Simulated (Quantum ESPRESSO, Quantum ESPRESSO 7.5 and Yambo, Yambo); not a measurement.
# Quasiparticle gap of MgSe (Fm-3m) in Yambo

How does a plane-wave GW calculation on MgSe (Fm-3m) run from the first input to the gap?

Program: Quantum ESPRESSO 7.5 and Yambo 5.3.0. Level of theory: PBE and many-body steps on it, plane waves. Results are calculated unless marked as measured.

The database entry behind the starting cell differs from later determinations by our own check (0.1 to 0.3 % short, probably kX units), so it need not match the best structure at ambient conditions.

### Step 1. Starting point

The structure is cubic, space group Fm-3m (No. 225). Conventional cell: a = 5.451 Å, b = 5.451 Å, c = 5.451 Å, α = 90.00°, β = 90.00°, γ = 90.00°. Mg has 6 Se at 2.73 Å nearest. Nearest to Se lie 6 Mg at 2.73 Å. Farther neighbours and most contacts between anions are not listed.

Coordinates:

```cif
data_structure
_symmetry_space_group_name_H-M 'Fm-3m'
_symmetry_Int_Tables_number 225
_cell_length_a 5.4510
_cell_length_b 5.4510
_cell_length_c 5.4510
_cell_angle_alpha 90.000
_cell_angle_beta 90.000
_cell_angle_gamma 90.000
_cell_volume 161.97
loop_
_atom_site_label
_atom_site_type_symbol
_atom_site_symmetry_multiplicity
_atom_site_Wyckoff_symbol
_atom_site_fract_x
_atom_site_fract_y
_atom_site_fract_z
_atom_site_occupancy
Mg1 Mg 4 a 0.00000 0.00000 0.00000 1
Se1 Se 4 b 0.50000 0.00000 0.00000 1
```

The cell and positions come from the Crystallography Open Database and are kept as given unless a step says otherwise.

### Step 2. Ground state

This step: Quantum ESPRESSO 7.5; DFT, PBE with spin-orbit coupling, plane waves, norm-conserving pseudopotentials.

The ground-state density comes first.

Input file pw.in:

```
&control
  calculation = 'scf'
  prefix = 'x'
  outdir = 'o'
  pseudo_dir = 'pseudo'
/
&system
  ibrav = 0
  nat = 2
  ntyp = 2
  ecutwfc = 78.0
  nbnd = 36
  force_symmorphic = .true.
  noncolin = .true.
  lspinorb = .true.
/
&electrons
  conv_thr = 1e-10
  electron_maxstep = 80
  mixing_beta = 0.5
/
ATOMIC_SPECIES
  Mg 24.305 Mg.upf
  Se 78.971 Se.upf
CELL_PARAMETERS angstrom
  -0.0000000000 2.7255000000 2.7255000000
  2.7255000000 -0.0000000000 2.7255000000
  2.7255000000 2.7255000000 -0.0000000000
ATOMIC_POSITIONS crystal
  Mg 0.0000000000 0.0000000000 0.0000000000
  Se 0.5000000000 0.5000000000 0.5000000000
K_POINTS automatic
  6 6 6 0 0 0
```

On the command line:

```console
$ OMP_NUM_THREADS=1 mpirun -n 4 pw.x -nk 4 -in pw.in > pw.out
```

The log of the run:

```text
Program PWSCF v.7.5 starts

     This program is part of the open-source Quantum ESPRESSO suite
     for quantum simulation of materials; please cite
         "P. Giannozzi et al., J. Phys.:Condens. Matter 21 395502 (2009);
         "P. Giannozzi et al., J. Phys.:Condens. Matter 29 465901 (2017);
         "P. Giannozzi et al., J. Chem. Phys. 152 154105 (2020);
     in publications or presentations arising from this work. More details at
     Message from routine setup:
     using ibrav=0 with symmetry is DISCOURAGED, use correct ibrav instead

     G-vector sticks info

     bravais-lattice index     =            0
     lattice parameter (alat)  =       7.2838  a.u.
     unit-cell volume          =     273.2531 (a.u.)^3
     number of atoms/cell      =            2
     number of atomic types    =            2
     number of electrons       =        26.00
     number of Kohn-Sham states=           36
     kinetic-energy cutoff     =      78.0000  Ry
     charge density cutoff     =     312.0000  Ry
     scf convergence threshold =      1.0E-10
     mixing beta               =       0.5000
     number of iterations used =            8  plain     mixing
     Exchange-correlation= PBE
                           (   1   4   3   4   0   0   0)
     Non magnetic calculation with spin-orbit

     celldm(1)=   7.283834  celldm(2)=   0.000000  celldm(3)=   0.000000
     celldm(4)=   0.000000  celldm(5)=   0.000000  celldm(6)=   0.000000

     crystal axes: (cart. coord. in units of alat)
               a(1) = (  -0.000000   0.707107   0.707107 )
               a(2) = (   0.707107  -0.000000   0.707107 )
               a(3) = (   0.707107   0.707107  -0.000000 )

     reciprocal axes: (cart. coord. in units 2 pi/alat)
               b(1) = ( -0.707107  0.707107  0.707107 )
               b(2) = (  0.707107 -0.707107  0.707107 )
               b(3) = (  0.707107  0.707107 -0.707107 )
     Pseudo is Norm-conserving, Zval = 10.0
     Generated using ONCVPSP code by D. R. Hamann
     Using radial grid of 1510 points,  6 beta functions with:
     Pseudo is Norm-conserving + core correction, Zval = 16.0
     Generated using ONCVPSP code by D. R. Hamann
     Using radial grid of 1214 points, 10 beta functions with:
     Mg               10.00    24.30500     Mg( 1.00)
     Se               16.00    78.97100     Se( 1.00)

     48 Sym. Ops., with inversion, found

   Cartesian axes

     site n.     atom                  positions (alat units)
         1        Mg     tau(   1) = (   0.0000000   0.0000000   0.0000000  )
         2        Se     tau(   2) = (   0.7071068   0.7071068   0.7071068  )

     number of k points=    16
                       cart. coord. in units 2pi/alat
        k(    1) = (   0.0000000   0.0000000   0.0000000), wk =   0.0046296
        k(    2) = (   0.1178511   0.1178511  -0.1178511), wk =   0.0370370
        k(    3) = (   0.2357023   0.2357023  -0.2357023), wk =   0.0370370
        k(    4) = (  -0.3535534  -0.3535534   0.3535534), wk =   0.0185185
        k(    5) = (   0.2357023   0.0000000  -0.0000000), wk =   0.0277778
        k(    6) = (   0.3535534   0.1178511  -0.1178511), wk =   0.1111111
        k(    7) = (  -0.2357023  -0.4714045   0.4714045), wk =   0.1111111
        k(    8) = (  -0.1178511  -0.3535534   0.3535534), wk =   0.1111111
        k(    9) = (   0.0000000  -0.2357023   0.2357023), wk =   0.0555556
        k(   10) = (   0.4714045   0.0000000  -0.0000000), wk =   0.0277778
     [... 4 further rows ...]
        k(   15) = (  -0.1178511  -0.3535534   0.5892557), wk =   0.1111111
        k(   16) = (  -0.7071068   0.2357023   0.0000000), wk =   0.0555556

     Dense  grid:    25509 G-vectors     FFT dimensions: (  45,  45,  45)

     Initial potential from superposition of free atoms

     starting charge      25.9991, renormalised to      26.0000
     Starting wfcs are   28 randomized atomic wfcs +    8 random wfcs

     per-process dynamical memory:    54.0 Mb

     Self-consistent Calculation

     iteration #  1     ecut=    78.00 Ry     beta= 0.50

     Threshold (ethr) on eigenvalues was too large:
     Diagonalizing with lowered threshold

     total energy              =    -361.38451198 Ry
     estimated scf accuracy    <       0.06603512 Ry

     iteration #  2     ecut=    78.00 Ry     beta= 0.50

     total energy              =    -361.39403423 Ry
     estimated scf accuracy    <       0.00332258 Ry

     iteration #  3     ecut=    78.00 Ry     beta= 0.50

     total energy              =    -361.39420874 Ry
     estimated scf accuracy    <       0.00058169 Ry

     iteration #  4     ecut=    78.00 Ry     beta= 0.50

     total energy              =    -361.39426149 Ry
     estimated scf accuracy    <       0.00001495 Ry

     iteration #  5     ecut=    78.00 Ry     beta= 0.50

     total energy              =    -361.39426442 Ry
     estimated scf accuracy    <       0.00000091 Ry

     iteration #  6     ecut=    78.00 Ry     beta= 0.50

     total energy              =    -361.39426461 Ry
     estimated scf accuracy    <       0.00000006 Ry

     iteration #  7     ecut=    78.00 Ry     beta= 0.50

     total energy              =    -361.39426462 Ry
     estimated scf accuracy    <          1.4E-09 Ry

     iteration #  8     ecut=    78.00 Ry     beta= 0.50

     total energy              =    -361.39426462 Ry
     estimated scf accuracy    <          3.8E-10 Ry

     iteration #  9     ecut=    78.00 Ry     beta= 0.50

     End of self-consistent calculation

          k = 0.0000 0.0000 0.0000 (  3143 PWs)   bands (ev):

   -67.3209 -67.3209 -38.7095 -38.7095 -38.7095 -38.7095 -37.8174 -37.8174
   -37.8174 -37.8174 -37.8126 -37.8126 -34.2649 -34.2649 -33.9762 -33.9762
   -33.9762 -33.9762  -4.8632  -4.8632   7.7943   7.7943   8.2179   8.2179
     8.2179   8.2179  10.6777  10.6777  15.5251  15.5251  15.5251  15.5251
    15.5362  15.5362  18.1247  18.1247

          k = 0.1179 0.1179-0.1179 (  3182 PWs)   bands (ev):

   -67.3208 -67.3208 -38.7096 -38.7096 -38.7095 -38.7095 -37.8175 -37.8175
   -37.8174 -37.8174 -37.8126 -37.8126 -34.2652 -34.2652 -33.9769 -33.9769
   -33.9763 -33.9763  -4.6308  -4.6308   6.2348   6.2348   7.7857   7.7857
     8.0470   8.0470  11.9789  11.9789  15.2341  15.2341  15.7011  15.7011
    15.7021  15.7021  17.0150  17.0150

          k = 0.2357 0.2357-0.2357 (  3173 PWs)   bands (ev):

   -67.3208 -67.3208 -38.7096 -38.7096 -38.7094 -38.7094 -37.8176 -37.8176
   -37.8174 -37.8174 -37.8125 -37.8125 -34.2658 -34.2658 -33.9781 -33.9781
   -33.9764 -33.9764  -4.0796  -4.0796   4.0582   4.0582   7.4947   7.4947
     7.7556   7.7556  12.0990  12.0990  14.6435  14.6435  14.6485  14.6485
    16.6761  16.6761  18.0561  18.0562

          k =-0.3536-0.3536 0.3536 (  3178 PWs)   bands (ev):

     [... further k-points ...]

     highest occupied, lowest unoccupied level (ev):     8.2179    9.8905

!    total energy              =    -361.39426462 Ry
     estimated scf accuracy    <          4.0E-11 Ry

     The total energy is the sum of the following terms:
     one-electron contribution =    -213.19376976 Ry
     hartree contribution      =     108.49965719 Ry
     xc contribution           =     -64.39404499 Ry
     ewald contribution        =    -192.30610706 Ry

     convergence has been achieved in   9 iterations

     XML data file, charge density, pseudopotentials, collected wavefunctions

=------------------------------------------------------------------------------=
   JOB DONE.
=------------------------------------------------------------------------------=
```

Wall time 18 s (4 MPI ranks of Arm Neoverse V2, shared host); peak memory 0.44 GiB; 72 s of CPU time.

Numbers from this step:

| Quantity | Value |
| --- | --- |
| total energy | -4917.0195 eV |
| gap | 1.673 eV |
| k of the valence top | 0, 0, 0 |
| k of the conduction bottom | 0, -0.5, -0.5 |
| least direct gap | 2.460 eV |

The gap is indirect, with the least direct gap 0.79 eV higher.

### Step 3. Bands along the symmetry lines

The cheap functional maps the bands first; the places of the edges decide which points the dearer methods must see.

Input file pw.in:

```
&control
  calculation = 'bands'
  prefix = 'x'
  outdir = 'o'
  pseudo_dir = 'pseudo'
/
&system
  ibrav = 0
  nat = 2
  ntyp = 2
  ecutwfc = 78.0
  nbnd = 38
  force_symmorphic = .true.
  noncolin = .true.
  lspinorb = .true.
/
&electrons
  conv_thr = 1e-9
  electron_maxstep = 80
  diago_full_acc = .true.
  diago_thr_init = 5e-6
/
ATOMIC_SPECIES
  Mg 24.305 Mg.upf
  Se 78.971 Se.upf
CELL_PARAMETERS angstrom
  -0.0000000000 2.7255000000 2.7255000000
  2.7255000000 -0.0000000000 2.7255000000
  2.7255000000 2.7255000000 -0.0000000000
ATOMIC_POSITIONS crystal
  Mg 0.0000000000 0.0000000000 0.0000000000
  Se 0.5000000000 0.5000000000 0.5000000000
K_POINTS crystal
  50
  0.00000000 0.00000000 0.00000000 1
  0.06250000 0.00000000 0.06250000 1
  0.12500000 0.00000000 0.12500000 1
  0.18750000 0.00000000 0.18750000 1
  0.25000000 0.00000000 0.25000000 1
  0.31250000 0.00000000 0.31250000 1
  0.37500000 0.00000000 0.37500000 1
  0.43750000 0.00000000 0.43750000 1
  0.50000000 0.00000000 0.50000000 1
  0.51562500 0.03125000 0.51562500 1
  0.53125000 0.06250000 0.53125000 1
  0.54687500 0.09375000 0.54687500 1
  0.56250000 0.12500000 0.56250000 1
  0.57812500 0.15625000 0.57812500 1
  0.59375000 0.18750000 0.59375000 1
  0.60937500 0.21875000 0.60937500 1
  0.62500000 0.25000000 0.62500000 1
  0.37500000 0.37500000 0.75000000 1
  0.32812500 0.32812500 0.65625000 1
  0.28125000 0.28125000 0.56250000 1
  0.23437500 0.23437500 0.46875000 1
  0.18750000 0.18750000 0.37500000 1
  0.14062500 0.14062500 0.28125000 1
  0.09375000 0.09375000 0.18750000 1
  0.04687500 0.04687500 0.09375000 1
  0.00000000 0.00000000 0.00000000 1
  0.06250000 0.06250000 0.06250000 1
  0.12500000 0.12500000 0.12500000 1
  0.18750000 0.18750000 0.18750000 1
  0.25000000 0.25000000 0.25000000 1
  0.31250000 0.31250000 0.31250000 1
  0.37500000 0.37500000 0.37500000 1
  0.43750000 0.43750000 0.43750000 1
  0.50000000 0.50000000 0.50000000 1
  0.50000000 0.46875000 0.53125000 1
  0.50000000 0.43750000 0.56250000 1
  0.50000000 0.40625000 0.59375000 1
  0.50000000 0.37500000 0.62500000 1
  0.50000000 0.34375000 0.65625000 1
  0.50000000 0.31250000 0.68750000 1
  0.50000000 0.28125000 0.71875000 1
  0.50000000 0.25000000 0.75000000 1
  0.50000000 0.21875000 0.71875000 1
  0.50000000 0.18750000 0.68750000 1
  0.50000000 0.15625000 0.65625000 1
  0.50000000 0.12500000 0.62500000 1
  0.50000000 0.09375000 0.59375000 1
  0.50000000 0.06250000 0.56250000 1
  0.50000000 0.03125000 0.53125000 1
  0.50000000 0.00000000 0.50000000 1
```

The log of the run:

```text
[banner, memory and clock lines left out]
Program PWSCF v.7.5 starts

     Atomic positions and unit cell read from directory:
     o/x.save/

     Message from routine setup:
     using ibrav=0 with symmetry is DISCOURAGED, use correct ibrav instead

     G-vector sticks info

     bravais-lattice index     =            0
     lattice parameter (alat)  =       7.2838  a.u.
     unit-cell volume          =     273.2531 (a.u.)^3
     number of atoms/cell      =            2
     number of atomic types    =            2
     number of electrons       =        26.00
     number of Kohn-Sham states=           38
     kinetic-energy cutoff     =      78.0000  Ry
     charge density cutoff     =     312.0000  Ry
     Exchange-correlation= PBE
                           (   1   4   3   4   0   0   0)
     Non magnetic calculation with spin-orbit

     celldm(1)=   7.283834  celldm(2)=   0.000000  celldm(3)=   0.000000
     celldm(4)=   0.000000  celldm(5)=   0.000000  celldm(6)=   0.000000

     crystal axes: (cart. coord. in units of alat)
               a(1) = (  -0.000000   0.707107   0.707107 )
               a(2) = (   0.707107  -0.000000   0.707107 )
               a(3) = (   0.707107   0.707107  -0.000000 )

     reciprocal axes: (cart. coord. in units 2 pi/alat)
               b(1) = ( -0.707107  0.707107  0.707107 )
               b(2) = (  0.707107 -0.707107  0.707107 )
               b(3) = (  0.707107  0.707107 -0.707107 )
     Pseudo is Norm-conserving, Zval = 10.0
     Generated using ONCVPSP code by D. R. Hamann
     Using radial grid of 1510 points,  6 beta functions with:
     Pseudo is Norm-conserving + core correction, Zval = 16.0
     Generated using ONCVPSP code by D. R. Hamann
     Using radial grid of 1214 points, 10 beta functions with:
     Mg               10.00    24.30500     Mg( 1.00)
     Se               16.00    78.97100     Se( 1.00)

     48 Sym. Ops., with inversion, found

   Cartesian axes

     site n.     atom                  positions (alat units)
         1        Mg     tau(   1) = (   0.0000000   0.0000000   0.0000000  )
         2        Se     tau(   2) = (   0.7071068   0.7071068   0.7071068  )

     number of k points=    50
                       cart. coord. in units 2pi/alat
        k(    1) = (   0.0000000   0.0000000   0.0000000), wk =   0.0200000
        k(    2) = (   0.0000000   0.0883883   0.0000000), wk =   0.0200000
        k(    3) = (   0.0000000   0.1767767   0.0000000), wk =   0.0200000
[...]
[... 38 further rows ...]
        k(   49) = (   0.0441942   0.7071068   0.0000000), wk =   0.0200000
        k(   50) = (   0.0000000   0.7071068   0.0000000), wk =   0.0200000

     Dense  grid:    25509 G-vectors     FFT dimensions: (  45,  45,  45)

     The potential is recalculated from file :
     o/x.save/charge-density

     Starting wfcs are   28 randomized atomic wfcs +   10 random wfcs

     Band Structure Calculation

     End of band structure calculation

          k = 0.0000 0.0000 0.0000 (  3143 PWs)   bands (ev):

   -67.3209 -67.3209 -38.7094 -38.7094 -38.7094 -38.7094 -37.8173 -37.8173
   -37.8173 -37.8173 -37.8125 -37.8125 -34.2649 -34.2649 -33.9762 -33.9762
   -33.9762 -33.9762  -4.8632  -4.8632   7.7943   7.7943   8.2179   8.2179
[...]
15.5362  15.5362  18.1247  18.1247  18.1248  18.1248

          k = 0.0000 0.0884 0.0000 (  3175 PWs)   bands (ev):

[...]
15.7190  15.7190  17.0570  17.0570  18.1907  18.1907

          k = 0.0000 0.1768 0.0000 (  3195 PWs)   bands (ev):

[...]
16.1879  16.1880  16.2280  16.2280  18.3869  18.3869

          k =-0.0000 0.2652 0.0000 (  3187 PWs)   bands (ev):

[...]
k = 0.0000 0.4419-0.0000 (  3174 PWs)   bands (ev):

[...]
k =-0.0000 0.5303 0.0000 (  3194 PWs)   bands (ev):

[...]
k = 0.0000 0.6187-0.0000 (  3202 PWs)   bands (ev):

[...]
k = 0.4640 0.4640-0.0000 (  3198 PWs)   bands (ev):

[...]
k = 0.3315 0.3315-0.0000 (  3164 PWs)   bands (ev):

[...]
k = 0.3094 0.7071-0.0000 (  3178 PWs)   bands (ev):

[...]
k = 0.2210 0.7071-0.0000 (  3180 PWs)   bands (ev):

[...]
k = 0.1768 0.7071-0.0000 (  3184 PWs)   bands (ev):

[...]
k = 0.0442 0.7071 0.0000 (  3206 PWs)   bands (ev):

[...]
19.8129  19.8129  20.3179  20.3179  21.3116  21.3116

          k = 0.0000 0.7071 0.0000 (  3218 PWs)   bands (ev):

[...]
-33.9777 -33.9777  -3.4210  -3.4210   3.8147   3.8147   6.1938   6.1938
     6.3998   6.3998   9.8905   9.8905  12.0598  12.0598  19.7641  19.7641
    20.2428  20.2428  20.3720  20.3720  20.8290  20.8290

     XML data file, pseudopotentials, collected wavefunctions
```

Wall time 16 s (4 MPI ranks); peak memory 0.32 GiB.

This step gave:

```
gap                        : 1.673 eV
k of the valence top       : 0, 0, 0
k of the conduction bottom : 0.5, 0, 0.5
least direct gap           : 2.460 eV
```

The gap is 1.673 eV, as in the run before at this level.

The electronic bands at the labelled points (eV, zero at the top of the highest filled band):

```csv
point,band 23,band 24,band 25,band 26,band 27,band 28,band 29,band 30
Γ,0.00,0.00,0.00,0.00,2.46,2.46,7.31,7.31
halfway,-1.29,-1.29,-1.06,-1.06,3.93,3.93,5.00,5.00
X,-2.02,-2.02,-1.82,-1.82,1.67,1.67,3.84,3.84
halfway,-2.53,-2.53,-1.82,-1.82,2.17,2.17,4.47,4.47
U,-3.47,-3.47,-1.57,-1.57,2.91,2.91,6.16,6.16
jump to K,-3.47,-3.47,-1.57,-1.57,2.91,2.91,6.16,6.16
halfway,-1.71,-1.71,-0.41,-0.41,5.21,5.21,6.29,6.29
Γ,0.00,0.00,0.00,0.00,2.46,2.46,7.31,7.31
halfway,-0.59,-0.59,-0.32,-0.32,3.99,3.99,6.95,6.95
L,-0.85,-0.85,-0.59,-0.59,3.69,3.69,5.97,5.97
halfway,-2.37,-2.37,-1.34,-1.34,4.62,4.62,5.29,5.29
W,-3.38,-3.38,-2.68,-2.68,4.41,4.41,6.86,6.86
halfway,-2.53,-2.53,-2.31,-2.31,2.79,2.79,4.95,4.95
X,-2.02,-2.02,-1.82,-1.82,1.67,1.67,3.84,3.84
```

(Continued in part 2 of 3.)

[Paths, hosts, dates, memory and timing lines, banners, echoed tables and standing remarks are left out of the program output.]

[Logs are printed without paths, hosts, clocks, repeated set-up lines and the standing remarks that a program may print on its own settings, such as how far it seeks lower states.]

[Runs of the session that timed out or met a known fault of the program may be left out.]

[Hosts, paths, dates, database ids (printed as entryN), source tags and the programs' standing remarks are cut or masked in the printed files.]
